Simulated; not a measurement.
## Polarisability and absorbance of two-dimensional HfSeS (model structure)

A sheet has no bulk dielectric constant, so the results for HfSeS (model structure) are given per area. The cell was made here by substitution or stacking, whether or not such a phase is known.

Method: DFT, PBE, plane-wave PAW, default files, scalar-relativistic, independent-particle optical response without local fields.

## Step 1: Starting point

The cell holds 3 atoms: 1 Hf, 1 Se and 1 S. Cell: a = 3.750 Å, b = 6.495 Å, c = 29.795 Å, α = 90.0°, β = 90.0°, γ = 150.0°. All Zr replaced by Hf in a single layer of ZrSeS. Vacuum lies along c. The height across the vacuum is the one that the program set for its solve, not the one typed.

As a file:

```cif
data_structure
_symmetry_space_group_name_H-M 'P 1'
_symmetry_Int_Tables_number 1
_cell_length_a 3.7500
_cell_length_b 6.4952
_cell_length_c 29.7946
_cell_angle_alpha 90.000
_cell_angle_beta 90.000
_cell_angle_gamma 150.000
_cell_volume 362.86
loop_
_atom_site_label
_atom_site_type_symbol
_atom_site_fract_x
_atom_site_fract_y
_atom_site_fract_z
_atom_site_occupancy
Hf1 Hf 0.00000 0.00000 0.31488 1
Se2 Se 0.00000 0.66667 0.36910 1
S3 S 0.00000 0.33333 0.26851 1
```

## Step 2: Relaxation

The structure was built or cut out here, so it is relaxed before any spectrum is computed.

This step: DFT, PBE, plane-wave PAW, default files, scalar-relativistic, relaxation.

Input file input.yaml:

```yaml
crystal:
  lattice:
    - [3.75002383, 0.0, 0.0]
    - [-5.62503575, 3.2476159, 0.0]
    - [0.0, 0.0, 18.99728789]
  atoms:
    - { symbol: Hf, position: [0.0, 0.0, 0.49384164] }
    - { symbol: Se, position: [0.0, 0.66666667, 0.57888726] }
    - { symbol: S, position: [0.0, 0.33333333, 0.42111274] }
  periodic: [true, true, false]
kpoints:
  mp_grid: { grid: [12, 12, 1] }
scf:
  occupations: { method: fermi_dirac, width: 0.05 }
hamiltonian:
  xc: pbe
  pseudopotentials: { kind: paw }
output:
  forces: true
  stress: true
relax:
  f_tol: 0.02
  max_steps: 50
  cell: {}
```

Run with:

```bash
dft run input.yaml --threads 4 --pin off --max-ram 8192MiB --backend cpu --events-out ev --progress --plain --runs-dir out
```

Numbers of over 12 decimals in the logs are rounded to 6 here.

Output:

```text
Warning: crystal.periodic: the lattice vector that does not repeat stood 0.000° off the slab's normal, 18.997 Å along it as the deck builds it. The run solves the slab on a vector along the normal, 29.795 Å long, with every atom where it was (on the deck's vector they left 16.00 Å outside them, and the widest stretch free of ions among them is 1.62 Å). A fractional position that the run reports is one of the run's ce [...]
crystal.periodic: the lattice vector that does not repeat stood 0.000° off the slab's normal, 18.997 Å along it as the deck builds it. The run solves the slab on a vector along the normal, 29.795 Å long, with every atom where it was (on the deck's vector they left 16.00 Å outside them, and the widest stretch free of ions among them is 1.62 Å). A fractional position that the run reports is one of the run's cell, which [...]
Engine: dft, aarch64-unknown-linux-gnu
Pseudopotentials: kind: paw
Pseudopotential: Hf, paw, valence charge 26, recommended cutoff 420 eV (normal), Hf.paw
Pseudopotential: Se, paw, valence charge 16, recommended cutoff 420 eV (normal), Se.paw
Pseudopotential: S, paw, valence charge 6, recommended cutoff 420 eV (normal), S.paw
Functional definition: PBE
  parameter kappa = 0.804
  parameter beta = 0.066725
  exchange = pbe_x(kappa = kappa, mu = beta*pi^2/3)
  correlation = pbe_c(beta = beta)
Crystal: 3 atoms, lattice volume = 362.857 Å³
Basis set: ecut = 420 eV, 7143 PW (Γ), exchange–correlation on 54×90×400 points (8 copies of the dense FFT grid, shifted against one another)
Bands: 29, of which v1, the nominal top of the filled ones, is band 24 counted from 1 (23 counted from 0)
Symmetry: 6 space group operations
Space group: P3m1 (ITA 156), of the structure as read, at distance tolerance 7.1e-5 Å
k-points: 19 of 144 (time reversal used)
Non-local potential: Hf, projectors of the file, l = 0: 3, l = 1: 2, l = 2: 2, l = 3: 3
Non-local potential: Se, projectors of the file, l = 0: 2, l = 1: 2, l = 2: 3, l = 3: 1
Non-local potential: S, projectors of the file, l = 0: 2, l = 1: 2, l = 2: 2
PAW form: soft (Blöchl's): semilocal exchange-correlation on the pseudo side does not see the compensation charge
PAW one-centre angular grid: Hf, 590 points (default); XC on 64 Gauss nodes
PAW one-centre angular grid: Se, 590 points (default); XC on 64 Gauss nodes
PAW one-centre angular grid: S, 110 points (default); XC on 64 Gauss nodes
Initial density: superposition of atomic densities (neutral atoms: chi_scale 0, normalization atom), corrected by the library's trained network
Initial wavefunctions: pseudopotential atomic-orbital guess
Functional: x = pbe(κ = 0.804, μ = 0.219515), c = pbe(β = 0.066725)
SCF iter   1: F=—  HF=-22096.862423 eV  |F-HF|=—  |Δ(HF+E_count)|=         —  Δρ=9.83e-4  dr2=2.31e-2  ethr=1.77e-3  ⟨swp⟩=12.1  Hψ=3375  notcnv=0
preconditioner: auto → Resta (q_TF=auto, 1.947 Å⁻¹)  ε∞=1.8  [insulator: Δε(μ)=0.964 eV  Ē_g=11.959 eV  σ=0.050 eV  W_gap=1.00  n_scr=36 (ndim 8)  ℏωp=10.7 eV  f_vac=0.782  D(μ)=0.00/eV (n_scr^D=0)  ε∞_Penn≈1.8  vacuum switching on, ρ_ref=1.0e-2 e/Å³]
SCF iter   2: F=—  HF=-22096.867880 eV  |F-HF|=—  |Δ(HF+E_count)|=   5.46e-3  Δρ=1.25e-3  dr2=5.21e-2  ethr=4.81e-5  ⟨swp⟩=3.9  Hψ=1473  notcnv=0  defer=6
SCF iter   3: F=—  HF=-22096.862190 eV  |F-HF|=—  |Δ(HF+E_count)|=   5.69e-3  Δρ=2.95e-4  dr2=3.91e-4  ethr=4.81e-5  ⟨swp⟩=2.6  Hψ=756  notcnv=0  defer=6
SCF iter   4: F=—  HF=-22096.862698 eV  |F-HF|=—  |Δ(HF+E_count)|=   5.09e-4  Δρ=1.51e-4  dr2=1.34e-4  ethr=8.14e-7  ⟨swp⟩=3.4  Hψ=1267  notcnv=0  defer=6
SCF iter   5: F=—  HF=-22096.862776 eV  |F-HF|=—  |Δ(HF+E_count)|=   7.74e-5  Δρ=4.55e-5  dr2=9.70e-6  ethr=2.78e-7  ⟨swp⟩=2.7  Hψ=944  notcnv=0  defer=6
SCF iter   6: F=—  HF=-22096.862686 eV  |F-HF|=—  |Δ(HF+E_count)|=   9.02e-5  Δρ=1.54e-5  dr2=9.99e-7  ethr=2.02e-8  ⟨swp⟩=3.3  Hψ=1231  notcnv=0  defer=6
SCF iter   7: F=-22096.862686 eV  HF=-22096.862686 eV  |F-HF|=1.50e-7  |Δ(HF+E_count)|=   4.15e-7  Δρ=5.57e-6  dr2=9.32e-8  ethr=2.08e-10  ⟨swp⟩=5.4  Hψ=3126  notcnv=0
SCF 1 converged in 7 iterations: F = -22096.862686 eV  dr2 = 9.32e-8
  greatest PAW one-centre occupation: 1.000 electrons in one spin orbital (limit 2), on the Se atom at site 1 (counted from 0), in its partial waves of l = 2
relax step   1: F+E_penalty+E_count = -22096.86268608 eV  Δ(F+E_penalty+E_count) = +0.000e0 eV  max|allowed force component| = 9.253e-2 eV/Å  Δτ_max = 0.0000 Å  P = -1.044 N/m  Ω = 362.857 Å³  fix = [c, alpha, beta]  reactions: c -0.000 N/m  (7 SCF iters, dr2 threshold 1.00e-7 eV, accepted)
Crystal: 3 atoms, lattice volume = 355.738 Å³
Basis set: ecut = 420 eV, 6987 PW (Γ), exchange–correlation on 54×90×400 points (8 copies of the dense FFT grid, shifted against one another)
Initial density: handed on by an earlier stage of this run
Initial wavefunctions: those handed on with the density
iter 1 solved again at ethr=8.86e-6 eV; its pass at ethr=3.10e-3 eV (dr2=4.25e-3 eV) is discarded
SCF iter   1: F=—  HF=-22096.871141 eV  |F-HF|=—  |Δ(HF+E_count)|=         —  Δρ=5.31e-4  dr2=4.31e-3  ethr=8.86e-6  ⟨swp⟩=3.2  Hψ=3801  notcnv=0
preconditioner: auto → Resta (q_TF=auto, 1.954 Å⁻¹)  ε∞=1.8  [insulator: Δε(μ)=0.848 eV  Ē_g=12.000 eV  σ=0.050 eV  W_gap=1.00  n_scr=18 (ndim 8)  ℏωp=10.8 eV  f_vac=0.781  D(μ)=0.00/eV (n_scr^D=0)  ε∞_Penn≈1.8  vacuum switching on, ρ_ref=1.0e-2 e/Å³]
SCF iter   2: F=—  HF=-22096.870503 eV  |F-HF|=—  |Δ(HF+E_count)|=   6.38e-4  Δρ=3.60e-4  dr2=1.65e-3  ethr=8.86e-6  ⟨swp⟩=2.2  Hψ=771  notcnv=0
SCF iter   3: F=—  HF=-22096.870271 eV  |F-HF|=—  |Δ(HF+E_count)|=   2.32e-4  Δρ=1.50e-4  dr2=3.03e-4  ethr=3.44e-6  ⟨swp⟩=2.2  Hψ=681  notcnv=0
SCF iter   4: F=—  HF=-22096.870256 eV  |F-HF|=—  |Δ(HF+E_count)|=   1.47e-5  Δρ=9.76e-5  dr2=1.47e-4  ethr=6.30e-7  ⟨swp⟩=2.9  Hψ=781  notcnv=0
SCF iter   5: F=—  HF=-22096.870137 eV  |F-HF|=—  |Δ(HF+E_count)|=   1.20e-4  Δρ=4.43e-5  dr2=1.82e-5  ethr=3.07e-7  ⟨swp⟩=2.0  Hψ=624  notcnv=0
SCF iter   6: F=—  HF=-22096.870138 eV  |F-HF|=—  |Δ(HF+E_count)|=   1.45e-6  Δρ=1.29e-5  dr2=4.50e-7  ethr=3.79e-8  ⟨swp⟩=3.1  Hψ=1002  notcnv=0
SCF iter   7: F=-22096.870138 eV  HF=-22096.870138 eV  |F-HF|=2.94e-8  |Δ(HF+E_count)|=   2.45e-7  Δρ=4.68e-6  dr2=4.34e-8  ethr=6.25e-10  ⟨swp⟩=6.7  Hψ=2635  notcnv=0
SCF 2 converged in 7 iterations: F = -22096.870138 eV  dr2 = 4.34e-8
relax step   2: F+E_penalty+E_count = -22096.87013842 eV  Δ(F+E_penalty+E_count) = -7.452e-3 eV  max|allowed force component| = 6.693e-2 eV/Å  Δτ_max = 0.0046 Å  P = +0.081 N/m  Ω = 355.738 Å³  energy of the carried Pulay correction = +2.029e-4 eV  fix = [c, alpha, beta]  reactions: c +0.000 N/m  (7 SCF iters, dr2 threshold 3.00e-7 eV, accepted)
Crystal: 3 atoms, lattice volume = 354.507 Å³
iter 1 solved again at ethr=1.65e-6 eV; its pass at ethr=3.10e-3 eV (dr2=7.92e-4 eV) is discarded
SCF iter   1: F=—  HF=-22096.870194 eV  |F-HF|=—  |Δ(HF+E_count)|=         —  Δρ=3.07e-4  dr2=7.65e-4  ethr=1.65e-6  ⟨swp⟩=3.1  Hψ=3468  notcnv=0
preconditioner: auto → Resta (q_TF=auto, 1.955 Å⁻¹)  ε∞=1.8  [insulator: Δε(μ)=0.810 eV  Ē_g=11.988 eV  σ=0.050 eV  W_gap=1.00  n_scr=18 (ndim 8)  ℏωp=10.8 eV  f_vac=0.780  D(μ)=0.00/eV (n_scr^D=0)  ε∞_Penn≈1.8  vacuum switching on, ρ_ref=1.0e-2 e/Å³]
SCF iter   2: F=—  HF=-22096.870094 eV  |F-HF|=—  |Δ(HF+E_count)|=   1.00e-4  Δρ=1.77e-4  dr2=3.45e-4  ethr=1.59e-6  ⟨swp⟩=3.0  Hψ=794  notcnv=0
SCF iter   3: F=—  HF=-22096.870049 eV  |F-HF|=—  |Δ(HF+E_count)|=   4.53e-5  Δρ=1.00e-4  dr2=1.08e-4  ethr=7.19e-7  ⟨swp⟩=2.9  Hψ=915  notcnv=0
SCF iter   4: F=—  HF=-22096.869921 eV  |F-HF|=—  |Δ(HF+E_count)|=   1.28e-4  Δρ=6.30e-5  dr2=4.19e-5  ethr=2.26e-7  ⟨swp⟩=2.4  Hψ=642  notcnv=0
SCF iter   5: F=—  HF=-22096.869917 eV  |F-HF|=—  |Δ(HF+E_count)|=   4.25e-6  Δρ=2.36e-5  dr2=3.83e-6  ethr=8.72e-8  ⟨swp⟩=2.7  Hψ=841  notcnv=0
SCF iter   6: F=-22096.869917 eV  HF=-22096.869917 eV  |F-HF|=6.90e-9  |Δ(HF+E_count)|=   1.99e-7  Δρ=4.85e-6  dr2=8.89e-8  ethr=5.83e-10  ⟨swp⟩=5.4  Hψ=3237  notcnv=0
SCF 3 converged in 6 iterations: F = -22096.869917 eV  dr2 = 8.89e-8
relax step   3: F+E_penalty+E_count = -22096.86991703 eV  Δ(F+E_penalty+E_count) = +2.214e-4 eV  max|allowed force component| = 8.683e-2 eV/Å  Δτ_max = 0.0152 Å  P = -0.040 N/m  Ω = 354.507 Å³  energy of the carried Pulay correction = +2.384e-4 eV  fix = [c, alpha, beta]  (6 SCF iters, dr2 threshold 2.80e-7 eV, rejected (line search))
[...]
relax step   4: F+E_penalty+E_count = -22096.87046498 eV  Δ(F+E_penalty+E_count) = -3.266e-4 eV  max|allowed force component| = 3.205e-4 eV/Å  Δτ_max = 0.0063 Å  P = -0.002 N/m  Ω = 355.406 Å³  energy of the carried Pulay correction = +2.124e-4 eV  fix = [c, alpha, beta]  reactions: c -0.000 N/m  (10 SCF iters, accepted)
Basis set: ecut = 420 eV, 6987 PW (Γ), exchange–correlation on 50×90×400 points (8 copies of the dense FFT grid, shifted against one another)
Initial wavefunctions: pseudopotential atomic-orbital guess (no wavefunctions were taken with the density)
iter 1 solved again at ethr=2.22e-7 eV; its pass at ethr=3.10e-3 eV (dr2=1.07e-4 eV) is discarded
SCF iter   1: F=—  HF=-22096.870351 eV  |F-HF|=—  |Δ(HF+E_count)|=         —  Δρ=8.73e-6  dr2=4.90e-8  ethr=2.22e-7  ⟨swp⟩=5.9  Hψ=5823  notcnv=0
eigensolver tolerance schedule: the retry pair's looser diagonalisation over-reported the residual by 2175.23 of it (diagonalisation noise at 0.18 of the residual, at the tolerance the schedule requests for it); recorded, not acted on — ethr = c·dr2/N_el stays at c = 1.0e-1
preconditioner: auto → Resta (q_TF=auto, 1.954 Å⁻¹)  ε∞=1.8  [insulator: Δε(μ)=0.838 eV  Ē_g=11.993 eV  σ=0.050 eV  W_gap=1.00  n_scr=18 (ndim 8)  ℏωp=10.8 eV  f_vac=0.781  D(μ)=0.00/eV (n_scr^D=0)  ε∞_Penn≈1.8  vacuum switching on, ρ_ref=1.0e-2 e/Å³]
SCF iter   2: F=—  HF=-22096.870256 eV  |F-HF|=—  |Δ(HF+E_count)|=   9.54e-5  Δρ=5.45e-6  dr2=4.49e-8  ethr=1.02e-10  ⟨swp⟩=5.1  Hψ=1931  notcnv=0
SCF iter   3: F=—  HF=-22096.870256 eV  |F-HF|=—  |Δ(HF+E_count)|=  9.42e-10  Δρ=2.68e-6  dr2=6.91e-9  ethr=9.36e-11  ⟨swp⟩=2.3  Hψ=1019  notcnv=0
SCF iter   4: F=—  HF=-22096.870256 eV  |F-HF|=—  |Δ(HF+E_count)|=   9.53e-9  Δρ=1.18e-6  dr2=1.39e-8  ethr=1.44e-11  ⟨swp⟩=3.1  Hψ=1120  notcnv=0
SCF iter   5: F=—  HF=-22096.870256 eV  |F-HF|=—  |Δ(HF+E_count)|=  9.75e-10  Δρ=4.55e-7  dr2=5.99e-10  ethr=1.44e-11  ⟨swp⟩=2.7  Hψ=681  notcnv=0
SCF iter   6: F=—  HF=-22096.870256 eV  |F-HF|=—  |Δ(HF+E_count)|=  1.60e-10  Δρ=2.19e-7  dr2=5.86e-11  ethr=1.25e-12  ⟨swp⟩=3.3  Hψ=1143  notcnv=0
SCF iter   7: F=-22096.870256 eV  HF=-22096.870256 eV  |F-HF|=1.46e-11  |Δ(HF+E_count)|=  1.75e-10  Δρ=8.10e-8  dr2=7.19e-12  ethr=1.00e-12  ⟨swp⟩=9.1  Hψ=3282  notcnv=0
SCF 5 converged in 7 iterations: F = -22096.870256 eV  dr2 = 7.19e-12
relax step   5: F+E_penalty+E_count = -22096.87025583 eV  Δ(F+E_penalty+E_count) = +2.091e-4 eV  max|allowed force component| = 2.474e-4 eV/Å  Δτ_max = 0.0000 Å  P = -0.003 N/m  Ω = 355.406 Å³  fix = [c, alpha, beta]  reactions: c -0.000 N/m  stress off target by 2.61e-3 N/m on what of the cell is left free  SCF on the basis re-selected at this cell (its energy is not comparable with the rows above)  (7 SCF iters)
basis re-selected at this cell: Δ(F+E_penalty+E_count) = +2.091e-4 eV, ΔP = -0.000 N/m vs the last step (what re-selecting the basis moved, of the pressure what is left beyond the Pulay correction that the steps carried, after the strain that the cell walked since its last selection, with what the two solves' SCF thresholds leave and, on support functions, any second-order correction that the steps lacked; it is no measure of the basis error at this ecutwfc). The dense FFT grid was sized anew with the basis: this SCF ran on 25×45×200 points, the steps before it on 27×45×200, so part of this shift can come from that change (see relax.cell in the input reference). [rest of the remark cut]
SCF converged after 7 iterations
Free energy (F): -22096.870256 eV
Harris-Foulkes:  -22096.870256 eV  (|F-HF|=1.46e-11)
Internal energy: -22096.870245 eV  (E = F + TS)
E sigma→0 (E₀):  -22096.870250 eV
Entropy (-TS):   -0.000011 eV (-0.004 meV/atom)
Fermi energy:    -5.408603 eV
--- Per-component energies (eV) ---
  E_band       = -1307.709953
  E_kinetic    = 645.007694
  E_local      = -116455.931659  (includes V_loc(G=0)·N_el)
  E_nonlocal   = -1811.824332
  E_hartree    = 57562.762981
  E_xc         = -500.749690
  E_vxc        = -450.914271  (∫ρ·V_xc dr)
  E_paw        = -9437.683767  (= ΣΔE_a)
  E_vpaw       = 1640.427519  (= ΣTr[D̂ρ^β])
  E_aug_tail   = -0.000588  (compensation charges beyond the density's cutoff)
  E_ewald      = 47901.549116
  E_smearing   = -0.000011  (= −TS)
  E_closure    = -0.000000  (closes the sum)
  Σ components = -22096.870256   (vs F -22096.870256, Δ=0.00e0)
--- Forces (eV/Å), atoms counted from 1 ---
  atom   1  Hf    -0.00000000     0.00000000     0.00024692
  atom   2  Se     0.00000000    -0.00000000    -0.00003351
  atom   3  S     -0.00000000     0.00000000    -0.00021492
  max |Σ_I F_I| component: 1.51e-6 eV/Å
--- 2D stress c σ (N/m, compression-positive) ---
       -0.002615       0.000000      -0.000000
        0.000000      -0.002615       0.000000
       -0.000000       0.000000      -0.000000
  P = ½ c Tr σ = -0.0026 N/m
--- Relaxed structure (4 steps of the walk, 3 accepted, 1 SCFs on fresh bases) ---
  F+E_penalty+E_count = -22096.87025583 eV   max|allowed force component| = 2.474e-4 eV/Å   (the final SCF, on the basis selected at the relaxed cell)
  cell:  # Å, volume = 355.4063 Å³
    - [3.711322, 2.8569595748468437e-9, 0]
    - [-5.566983, 3.214099, 0]
    - [0, 0, 29.794576]
  atoms:
    - { symbol: Hf, position: [0, 0, 0.314845] }
    - { symbol: Se, position: [3.3306690738754696e-16, 0.666667, 0.369470] }
    - { symbol: S, position: [1.1102230246251565e-16, 0.333333, 0.268172] }
```

Wall time 23 s (4 threads of Arm Neoverse V2, shared host); peak memory 0.78 GiB; 88 s of CPU time.

With the open boundary the program solves in a cell lengthened to 29.8 Å along the normal; volumes below are of that cell.

The steps of the relaxation:

```csv
step,energy less that of the first step (eV),largest force component (eV/Å),volume (Å³)
1,0.0000,0.0925,362.86
2,-0.0075,0.0669,355.74
3,-0.0072,0.0868,354.51
4,-0.0078,0.0003,355.41
5*,-0.0076,0.0002,355.41
```

Relaxation steps marked * repeat the geometry before them on a plane-wave basis chosen anew for their cell, so energy and pressure can jump there. Relaxation step 3 was tried and not accepted.

The run keeps the 6 symmetry operations that it works with, so distortions that break them were not tested.

```csv
cell as run,before,after,change
a (Å),3.750,3.711,-1.0 %
b (Å),6.495,6.428,-1.0 %
```

The atoms that moved most (Å, along periodic axes as changes of fractional coordinates times the final cell, across vacuum about the mean position):

```csv
atom,dx,dy,dz,length
Se2,0.000,0.000,0.011,0.011
S3,0.000,0.000,-0.010,0.010
```

Final coordinates:

```xyz
3
Lattice="3.7113 0.0000 0.0000 -5.5670 3.2141 0.0000 0.0000 0.0000 29.7946" Properties=species:S:1:pos:R:3
Hf    0.0000    0.0000    9.3807
Se   -3.7113    2.1427   11.0082
S    -1.8557    1.0714    7.9901
```

The relaxation ends with a largest force component of 2.5e-4 eV/Å.

(Part 1 of 2 ends here.)

[Logs are printed without paths, hosts, clocks, repeated set-up lines and the standing remarks that a program may print on its own settings, such as how far it seeks lower states.]

[Hosts, paths, dates, database ids (printed as entryN), source tags and the programs' standing remarks are cut or masked in the printed files.]
